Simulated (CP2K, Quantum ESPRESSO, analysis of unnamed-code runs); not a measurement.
# SnO2 (P4_2/mnm):Ta_Sn, a ladder of methods on one cell (CP2K)

We place the charge-transition levels of Ta_Sn in SnO2 (P4_2/mnm) with atom-centred orbitals, then repeat the energies at other levels of method to see what holds. Model: a cell of 72 host atoms with 1 Sn taken out and 1 Ta put in.

Main program and level: CP2K 2026.2; CP2K Gaussian and plane waves DFT, PBEsol, SR-DZVP basis, GTH potentials; charged supercells in a uniform background, point-charge correction with alignment at far sites; energies and band edges count from a defect-free reference that was run again at each level.

**Measured values to reproduce.**

For SnO2, rutile (undoped SnO2, value from earlier experiment), “Tunable Transparent Conductors Based on SnO2: Theoretical and Experimental Studies of Codoping” (2024, pmc:11656248) quotes earlier work: band gap (band gap of undoped SnO2, quoted experimental value) about 3.6 eV [Literature value quoted in passing in the theory part as a benchmark; sample form …].

**1. Set-up**

The cell holds 72 atoms: 23 Sn, 48 O and 1 Ta. Its edges and angles: a = 9.530 Å, b = 9.530 Å, c = 9.622 Å, α = 90.0°, β = 90.0°, γ = 90.0°. It derives from SnO2 (space group P4_2/mnm). Nearest the centre at fractional (0.501, 0.500, 0.672): Ta68 at 0.00 Å, O18 at 2.09 Å, O71 at 2.09 Å, O28 at 2.10 Å, O34 at 2.10 Å, O51 at 2.10 Å, O45 at 2.10 Å, Sn56 at 3.06 Å.

The host's dielectric constants go in as inputs: (4.78, 4.78, 4.97) for the electrons alone, (13.78, 13.78, 10.42) with the ions, from a response run on this crystal (DFPT, PBEsol, Quantum ESPRESSO) at that run's own cell.

The cell's shortest repeat is 9.5 Å.

The lattice is that of the generated start and is not relaxed at this level, so the cell is under some stress. The defect cells started from host positions that belonged to a slightly different cell and were relaxed from there (far atoms can keep part of that offset, which is not corrected); the defect-free reference was therefore run again, with its atoms relaxed in this cell from the symmetric sites after random displacements of about 0.02 Å, and all energies, band edges, site potentials and the largest displacements by state count from it. The distances above are those of the first positions.

**2. Band edges**

Levels are counted from the valence top, which comes from the defect-free supercell, zone centre alone; the energy of the host comes from the defect-free supercell at the defects' own k-points, so that the host's part of the sampling error cancels.

The reference run again (same program, basis, grids and k-point as the defect cells; input and log not shown here) gives a total energy of -23162.550 eV, 3.817 eV below the mismatched cell, a highest filled level at 4.792 eV and a lowest empty one at 5.567 eV on its own zero.

The gap at this level is 0.78 eV. The plane-wave run of the sampling test gives 0.91 eV with the same functional, on its own k-points and positions; whether basis, potentials, k-points or positions make the difference was not traced.

Test of the sampling: at the zone centre alone the host's energy lies 17 meV an atom above its value on a dense mesh of the primitive cell, both taken in plane waves, close enough for the relaxations, while formation energies at this sampling may be off by a tenth of an eV or more.

**3. Relaxing each charge state**

Each state starts from the atoms near the defect displaced at random, so that no symmetry of the ideal site is imposed. An odd electron count needs spin polarisation, and the total moment is held fixed to keep the state apart from its neighbours in spin. Charge 0 is shown in full.

Contents of defect.inp:

```
&GLOBAL
  PROJECT defect
  RUN_TYPE GEO_OPT
  PRINT_LEVEL LOW
&END GLOBAL
&FORCE_EVAL
  METHOD QS
  &DFT
    BASIS_SET_FILE_NAME BASIS_MOLOPT
    POTENTIAL_FILE_NAME GTH_POTENTIALS
    UKS T
    MULTIPLICITY 2
    &MGRID
      CUTOFF 500
      REL_CUTOFF 45
      NGRIDS 5
    &END MGRID
    &QS
      METHOD GPW
      EPS_DEFAULT 1.0E-10
      EXTRAPOLATION USE_PREV_P
    &END QS
    &SCF
      SCF_GUESS ATOMIC
      EPS_SCF 1.0E-5
      MAX_SCF 150
      ADDED_MOS 16 16
      CHOLESKY OFF
      EPS_EIGVAL 1.0E-7
      &DIAGONALIZATION ON
        ALGORITHM STANDARD
      &END DIAGONALIZATION
      &MIXING ON
        METHOD BROYDEN_MIXING
        ALPHA 0.2
        BETA 1.5
        NBUFFER 8
      &END MIXING
      &SMEAR ON
        METHOD FERMI_DIRAC
        ELECTRONIC_TEMPERATURE [K] 116.045
        FIXED_MAGNETIC_MOMENT 1
      &END SMEAR
    &END SCF
    &XC
      &XC_FUNCTIONAL
        &GGA_X_PBE_SOL
        &END GGA_X_PBE_SOL
        &GGA_C_PBE_SOL
        &END GGA_C_PBE_SOL
      &END XC_FUNCTIONAL
    &END XC
    &PRINT
      &KPOINTS ON
      &END KPOINTS
      &MULLIKEN ON
        &EACH
          QS_SCF 0
          GEO_OPT 0
          CELL_OPT 0
          MD 0
        &END EACH
        ADD_LAST NUMERIC
      &END MULLIKEN
      &MO ON
        ENERGIES T
        OCCUPATION_NUMBERS T
        &EACH
          QS_SCF 0
          GEO_OPT 0
          CELL_OPT 0
          MD 0
        &END EACH
        ADD_LAST NUMERIC
      &END MO
      &E_DENSITY_CUBE ON
        STRIDE 2 2 2
        &EACH
          QS_SCF 0
          GEO_OPT 0
          CELL_OPT 0
          MD 0
        &END EACH
        ADD_LAST NUMERIC
      &END E_DENSITY_CUBE
      &V_HARTREE_CUBE ON
        STRIDE 2 2 2
        &EACH
          QS_SCF 0
          GEO_OPT 0
          CELL_OPT 0
          MD 0
        &END EACH
        ADD_LAST NUMERIC
      &END V_HARTREE_CUBE
    &END PRINT
  &END DFT
  &SUBSYS
    &CELL
      A 9.5296360000 0.0000000000 0.0000000000
      B 0.0000000000 9.5296360000 0.0000000000
      C 0.0000000000 0.0000000000 9.6224994000
      PERIODIC XYZ
    &END CELL
    &COORD
      Sn  2.3569346667 2.3731520694 1.5538799306
      Sn  -0.0424703333 -0.0460779306 -0.0973150694
      O   0.8865816667 3.8622940694 1.5423259306
      O   3.8202516667 0.8783390694 1.5418909306
      O   1.4348086667 1.4427070694 -0.0853460694
      O   3.2468978755 3.2897269470 -0.1088242916
      Sn  2.3787807267 2.3695829831 4.8790429575
      Sn  -0.0419473333 -0.0454579306 3.1826549306
      O   0.9125912203 3.8898140354 4.7920481975
      O   3.7791552189 0.8559493639 4.8363755397
      O   1.4346306667 1.4430370694 3.1946309306
      O   3.2756446289 3.3411062208 3.1893139218
      Sn  2.4058818122 2.3723281197 8.1020489059
      Sn  -0.0414393333 -0.0454719306 6.4621509306
      O   0.8428692321 3.8761831348 8.1234702937
      O   3.8498183489 0.8390900330 8.1100097182
      O   1.4330496667 1.4435660694 6.4740329306
      O   3.2582818970 3.2608844401 6.4971266225
      Sn  2.3722696667 7.1685520694 1.5569789306
      Sn  -0.0495013333 4.7801080694 -0.0966500694
      O   0.8876456667 8.6474510694 1.5422639306
      O   3.8759056667 5.7176060694 1.5432689306
      O   1.4567406667 6.2303590694 -0.0826950694
      O   3.3033746667 8.0868140694 -0.0830710694
      Sn  2.4141634983 7.1827407212 4.8521134645
      Sn  -0.0493113333 4.7804450694 3.1827929306
      O   0.8867376667 8.6474570694 4.8214899306
      O   3.8067741920 5.6553662716 4.8612739223
      O   1.4549426667 6.2312390694 3.1956509306
      O   3.3054356667 8.0833060694 3.1985089306
      Sn  2.4008281172 7.1410577631 8.1474361464
      Sn  -0.0493473333 4.7794300694 6.4632809306
      O   0.8873726667 8.6472030694 8.1016049306
      O   3.8879313150 5.7538138719 8.1356655195
      O   1.4970587195 6.2119482068 6.4980867468
      O   3.3539992905 8.0809640555 6.4682835309
      Sn  7.1771496667 2.3628770694 1.5571649306
      Sn  4.7598206667 -0.0363959306 -0.0966010694
      O   5.6770496667 3.8162930694 1.5444499306
      O   8.6613156667 0.8836410694 1.5422669306
      O   6.2421386667 1.4415660694 -0.0817510694
      O   8.0964386667 3.3019380694 -0.0814940694
      Sn  7.1718646883 2.3821911486 4.8823473048
      Sn  4.7593486667 -0.0360569306 3.1826999306
      O   5.7191832510 3.8320274114 4.8371941995
      O   8.6613746667 0.8833460694 4.8218659306
      O   6.2426436667 1.4412860694 3.1972749306
      O   8.0971056667 3.3019660694 3.1979789306
      Sn  7.1302488781 2.3629205382 8.0994177377
      Sn  4.7593836667 -0.0361369306 6.4624379306
      O   5.6292638701 3.8343842992 8.1025847264
      O   8.6614126667 0.8835420694 8.1022559306
      O   6.2757261585 1.4367470546 6.4398426433
      O   8.0816861156 3.2729710308 6.5161650038
      Sn  7.1651766667 7.1761890694 1.5555389306
      Sn  4.8108024775 4.7601117140 -0.0637513570
      O   5.6803256667 8.6490590694 1.5429559306
      O   8.6658936667 5.7181870694 1.5428659306
      O   6.2917452298 6.2650472198 -0.0716632606
      O   8.0979846667 8.0998630694 -0.0846990694
      Sn  7.1277578345 7.2074602133 4.8279225132
      Sn  4.7502617692 4.7431312108 3.2263492079
      O   5.6695621192 8.6141123754 4.7865156145
      O   8.6363171261 5.7139439859 4.8619180169
      O   6.2782455936 6.2484975901 3.2385457458
      O   8.0980766667 8.0996840694 3.1952699306
      Sn  7.1580906633 7.1278506243 8.1107174638
      Ta  4.8032663798 4.7964505911 6.4472950266
      O   5.6640860258 8.6414792836 8.1489415075
      O   8.6812304234 5.6774534313 8.0771018551
      O   6.2911018570 6.2584751206 6.4925324089
      O   8.0986716667 8.0998410694 6.4750839306
    &END COORD
    &KIND Sn
      BASIS_SET DZVP-MOLOPT-SR-GTH-q4
      POTENTIAL GTH-PBE-q4
    &END KIND
    &KIND O
      BASIS_SET DZVP-MOLOPT-SR-GTH-q6
      POTENTIAL GTH-PBE-q6
    &END KIND
    &KIND Ta
      BASIS_SET DZVP-MOLOPT-SR-GTH-q13
      POTENTIAL GTH-PBE-q13
    &END KIND
    &PRINT
      &ATOMIC_COORDINATES ON
      &END ATOMIC_COORDINATES
      &CELL ON
      &END CELL
    &END PRINT
  &END SUBSYS
  &PRINT
    &FORCES ON
    &END FORCES
  &END PRINT
&END FORCE_EVAL
&MOTION
  &GEO_OPT
    OPTIMIZER BFGS
    MAX_ITER 80
    MAX_FORCE [eV*angstrom^-1] 0.04
    RMS_FORCE [eV*angstrom^-1] 0.04
    MAX_DR 5.0E-2
    RMS_DR 3.0E-2
  &END GEO_OPT
  &PRINT
    &TRAJECTORY ON
    &END TRAJECTORY
    &CELL ON
    &END CELL
    &FORCES ON
    &END FORCES
    &RESTART OFF
    &END RESTART
    &RESTART_HISTORY OFF
    &END RESTART_HISTORY
  &END PRINT
&END MOTION
```

Run with:

```sh
> OMP_NUM_THREADS=1 cp2k.psmp -i defect.inp -o defect.out
```

Numbers of over 12 decimals in the logs are rounded to 6 here.

Output:

```text
CP2K| version string:                                       CP2K version 2026.2
 CP2K| Input file name                                                defect.inp

[...]
GLOBAL| Basis set file name                                        BASIS_MOLOPT
 GLOBAL| Potential file name                                      GTH_POTENTIALS
[...]
GLOBAL| Project name                                                     defect
 GLOBAL| Run type                                                        GEO_OPT
[...]
GLOBAL| Total number of message passing processes                             1
 GLOBAL| Number of threads for this process                                    1
[...]
CELL| Volume [angstrom^3]:                                           873.857298
 CELL| Vector a [angstrom]:       9.530     0.000     0.000   |a| =     9.529636
 CELL| Vector b [angstrom]:       0.000     9.530     0.000   |b| =     9.529636
 CELL| Vector c [angstrom]:       0.000     0.000     9.622   |c| =     9.622499
 CELL| Angle (b,c), alpha [degree]:                                    90.000000
 CELL| Angle (a,c), beta  [degree]:                                    90.000000
 CELL| Angle (a,b), gamma [degree]:                                    90.000000
 CELL| Numerically orthorhombic:                                             YES
 CELL| Periodicity                                                           XYZ

[...]
TOTAL NUMBERS AND MAXIMUM NUMBERS

  Total number of            - Atomic kinds:                                   3
                             - Atoms:                                         72
                             - Shell sets:                                    72
                             - Shells:                                       363
                             - Primitive Cartesian functions:                361
                             - Cartesian basis functions:                   1025
                             - Spherical basis functions:                    949

  Maximum angular momentum of- Orbital basis functions:                        3
                             - Local part of the GTH pseudopotential:          2
                             - Non-local part of the GTH pseudopotential:      4

 MODULE QUICKSTEP: ATOMIC COORDINATES IN ANGSTROM

   Atom Kind Element         X             Y             Z       Z(eff)     Mass
[... as in the input ...]

 SCF PARAMETERS         Density guess:                                    ATOMIC
                        --------------------------------------------------------
                        max_scf:                                             150
                        max_scf_history:                                       0
                        max_diis:                                              4
                        --------------------------------------------------------
                        eps_scf:                                        1.00E-05
                        eps_scf_history:                                0.00E+00
                        eps_diis:                                       1.00E-01
                        eps_eigval:                                     1.00E-07
                        --------------------------------------------------------
                        level_shift [a.u.]:                             0.000000
                        added MOs                                        16   16
                        --------------------------------------------------------
                        Mixing method:                            BROYDEN_MIXING
                                                charge density mixing in g-space
                        --------------------------------------------------------
                        Smear method:                                FERMI_DIRAC
                        Electronic temperature [K]:                        116.0
                        Electronic temperature [a.u.]:                  3.67E-04
                        Accuracy threshold:                             1.00E-10
                        Fixed magnetic moment set to:                        1.0
                        --------------------------------------------------------
                        No outer SCF

 BFGS| Use rational function optimization for step estimation:                NO
 BFGS| Use model Hessian for initial guess:                                  YES
 BFGS| Restart Hessian:                                                       NO
 BFGS| Trust radius:                                                       0.472

[...]
***                     STARTING GEOMETRY OPTIMIZATION                      ***
 ***                                   BFGS                                  ***
[...]
Extrapolation method: initial_guess

 Spin 1

 Number of electrons:                                                        197
 Number of occupied orbitals:                                                197
 Number of molecular orbitals:                                               213

 Spin 2

 Number of electrons:                                                        196
 Number of occupied orbitals:                                                196
[...]
***                    GEOMETRY OPTIMIZATION COMPLETED                      ***
[...]
write_final_structure: Optimization converged, writing XYZ file gladly:
  defect-FINAL-1_7.xyz

 write_final_structure: Optimization converged, writing CIF file gladly:
  defect-FINAL-1_7.cif

 write_final_structure: Done!

                    Reevaluating energy at the minimum

 Extrapolation method: previous_p

 Spin 1

 Number of electrons:                                                        197
 Number of occupied orbitals:                                                197
 Number of molecular orbitals:                                               213

 Spin 2

 Number of electrons:                                                        196
 Number of occupied orbitals:                                                196
 Number of molecular orbitals:                                               212

 Number of orbital functions:                                                949
 Number of independent orbital functions:                                    949

 SCF WAVEFUNCTION OPTIMIZATION

  Step     Update method    Convergence         Total energy    Change
  ------------------------------------------------------------------------------
     1 Broy./Diag. 0.20E+00     0.00002361      -906.0978307189 -9.06E+02
     2 Broy./Diag. 0.20E+00     0.00000594      -906.0975626826  2.68E-04

  *** SCF run converged in     2 steps ***

  Electronic density on regular grids:       -392.9999999978        0.0000000022
  Core density on regular grids:              392.9999999503       -0.0000000497
  Total charge density on r-space grids:       -0.0000000475
  Total charge density g-space grids:          -0.0000000475

  Overlap energy of the core charge distribution:               1.84228e-06
  Self energy of the core charge distribution:              -2251.526213
  Core Hamiltonian energy:                                    626.223078
  Hartree energy:                                             918.727778
  Exchange-correlation energy:                               -199.522208
  Electronic entropic energy:                                  -0.000000
  Fermi energy:                                                 0.232658

  Total energy:                                              -906.097563
  Total energy (extrapolated to T->0):                       -906.097563

 MO| ALPHA EIGENVALUES AND OCCUPATION NUMBERS
 MO|
 MO|  Index      Eigenvalue [a.u.]        Eigenvalue [eV]             Occupation
 [... lower levels ...]
 MO|    188               0.151156               4.113176               1.000000
 MO|    189               0.151373               4.119059               1.000000
 MO|    190               0.153251               4.170181               1.000000
 MO|    191               0.153584               4.179233               1.000000
 MO|    192               0.155876               4.241602               1.000000
 MO|    193               0.156216               4.250858               1.000000
 MO|    194               0.157192               4.277415               1.000000
 MO|    195               0.157748               4.292546               1.000000
 MO|    196               0.178828               4.866145               1.000000
 MO|    197               0.211442               5.753634               1.000000
[...]
MO| Sum:                                                             197.000000
 MO| E(Fermi):            0.263560 a.u.          7.171835 eV
 MO| Band gap:            0.063835 a.u.          1.737049 eV

 MO| BETA EIGENVALUES AND OCCUPATION NUMBERS
 MO|
 MO|  Index      Eigenvalue [a.u.]        Eigenvalue [eV]             Occupation
 [... lower levels ...]
[...]
MO|    208               0.349005               9.496909               0.000000
 MO|    209               0.350860               9.547379               0.000000
 MO|    210               0.354320               9.641532               0.000000
 MO|    211               0.357372               9.724582               0.000000
 MO|    212               0.365518               9.946261               0.000000
 MO| Sum:                                                             196.000000
 MO| E(Fermi):            0.201756 a.u.          5.490061 eV
 MO| Band gap:            0.034263 a.u.          0.932346 eV

  Integrated spin density:                                          1.0000000000
  Integrated absolute spin density:                                 1.0506882618

 The sum of alpha and beta density is written in Cube    file format to the file:

 defect-ELECTRON_DENSITY-1_7.cube

 The spin density is written in Cube    file format to the file:

 defect-SPIN_DENSITY-1_7.cube

 !-----------------------------------------------------------------------------!
                     Mulliken Population Analysis

 #  Atom  Element  Kind  Atomic population (alpha,beta) Net charge  Spin moment
       1     Sn       1         1.200447     1.143423     1.656129     0.057024
       2     Sn       1         1.198471     1.141437     1.660092     0.057034
       3     O        2         3.414416     3.420174    -0.834590    -0.005757
       4     O        2         3.414304     3.419996    -0.834300    -0.005692
       5     O        2         3.415690     3.421205    -0.836895    -0.005516
       6     O        2         3.412072     3.418562    -0.830634    -0.006490
       7     Sn       1         1.193743     1.140751     1.665506     0.052992
       8     Sn       1         1.198139     1.141228     1.660633     0.056910
       9     O        2         3.415567     3.421128    -0.836695    -0.005561
      10     O        2         3.415220     3.420701    -0.835922    -0.005481
[...]
68     Ta       3         6.004357     5.983293     1.012350     0.021064
      69     O        2         3.415615     3.421173    -0.836788    -0.005558
      70     O        2         3.415239     3.420724    -0.835963    -0.005485
      71     O        2         3.349513     3.346853    -0.696366     0.002660
      72     O        2         3.415325     3.421055    -0.836380    -0.005731
 # Total charge and spin      197.000000   196.000000    -0.000000     1.000000

 !-----------------------------------------------------------------------------!

 ENERGY| Total FORCE_EVAL ( QS ) energy [hartree]           -906.097563
```

Elapsed: 73 min, on 1 thread of Arm Neoverse V1, shared host; peak memory 3 GiB.

The trajectory file begins after the first move, so step 0 below is not the start; the moves count from the displaced start. The last entry is the final structure solved once more.

[end of part 1 of 3]

[Logs are printed without paths, hosts, clocks, repeated set-up lines and the standing remarks that a program may print on its own settings, such as how far it seeks lower states.]

[Hosts, paths, dates, database ids (printed as entryN), source tags and the programs' standing remarks are cut or masked in the printed files.]

[For some hosts the program warned that the k-mesh of the response run may be too coarse for force constants and the static dielectric constant; such warnings are not shown here.]

[Charge tables in the logs are Mulliken or Hirshfeld populations, whose sizes and signs can differ; where basis functions stand at a vacancy, SIESTA counts their charge against the missing atom's valence.]

[In relaxation paths of CP2K, step 0 can be the structure after the first move, since the trajectory file begins there, and the last row can be the final structure solved once more.]

[This study's Quantum ESPRESSO runs used version 7.5.]
